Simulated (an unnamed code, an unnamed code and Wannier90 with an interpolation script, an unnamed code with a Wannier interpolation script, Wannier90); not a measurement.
A series of runs on GaN (F-43m).

```
Ga N
1.0
     0.00000    2.25350    2.25350
     2.25350    0.00000    2.25350
     2.25350    2.25350    0.00000
Ga N
1 1
Direct
  0.00000 0.00000 0.00000
  0.25000 0.25000 0.25000
```

 This is not the form that GaN usually takes at ambient conditions. PAW set soft_2, made with PBE.

Wannier-interpolated G0W0 bands on LDA under hydrostatic strain (8×8×8 mesh, 105 empty bands, screening to 160 eV); levels count from the valence top. The strain is equal on all axes where it is called hydrostatic, and the count of bands follows a fixed energy. Program: unnamed code.

```
 run  strain (%)  LDA gap (eV)  G0W0 gap (eV)
-2 %          -2         2.125          3.387
-1 %          -1         1.926          3.137
+0 %           0         1.732          2.886
+2 %           2         1.349          2.383
```

Question: Fit the last column against the strain by a straight line and predict the withheld run, +1 % (strain = 1). How good is the prediction?

Least squares: the means are x = -0.25 and y = 2.948 eV; Σ(x − x̄)(y − ȳ) = -2.197 and Σ(x − x̄)² = 8.75, so the slope is -0.2511.

G0W0: 2.885 −0.2511 x eV, with an r.m.s. residual of 0.000 eV. It predicts 2.634 eV; the run gave 2.635 eV, a miss of +0.001 eV, 0 % of the range of the series. The prediction is good.

The slopes are −194 (LDA) and −251 (G0W0) meV per % of length; a third of that, times 100, is the volume deformation potential of the gap, -8.4 eV in G0W0.

Limits: not at the basis limit; no spin-orbit coupling.

Wall times in the study that this comes from, which may hold more runs than are used here (LDA, GaN, 2 atoms, k-mesh 8×8×8), on shared hosts:

| program | run | cutoff | empty bands | screening cutoff | frequencies | hardware | runs | wall time |
| --- | --- | --- | --- | --- | --- | --- | --- | --- |
| unnamed code | SCF and bands | 420 eV | – | – | – | 14 threads of Arm Neoverse V2 | 5 | 0.97 to 1.1 s each |
| unnamed code | SCF and Wannier overlaps | 420 eV | – | – | – | 14 threads of Arm Neoverse V2 | 5 | 1.1 to 1.2 s each |
| unnamed code | G0W0 | 420 eV | 105 | 160 eV | contour deformation | 14 threads of Arm Neoverse V2 | 1 | 65 s |
| unnamed code | G0W0 | 420 eV | 108 | 160 eV | contour deformation | 14 threads of Arm Neoverse V2 | 1 | 71 s |
| unnamed code | G0W0 | 420 eV | 102 | 160 eV | contour deformation | 14 threads of Arm Neoverse V2 | 1 | 63 s |
| unnamed code | G0W0 | 420 eV | 111 | 160 eV | contour deformation | 14 threads of Arm Neoverse V2 | 1 | 67 s |
| unnamed code | G0W0 | 420 eV | 98 | 160 eV | contour deformation | 14 threads of Arm Neoverse V2 | 1 | 55 s |

Each time is that of one step. Some steps read the files of earlier runs, which need not all be listed here.

[Paths, hosts, dates, memory and timing lines, banners, echoed tables and standing remarks are left out of the program output.]

[Logs are printed without paths, hosts, clocks, repeated set-up lines and the standing remarks that a program may print on its own settings, such as how far it seeks lower states.]

[Runs of the session that timed out or met a known fault of the program may be left out.]

[Hosts, paths, dates, database ids (printed as entryN), source tags and the programs' standing remarks are cut or masked in the printed files.]
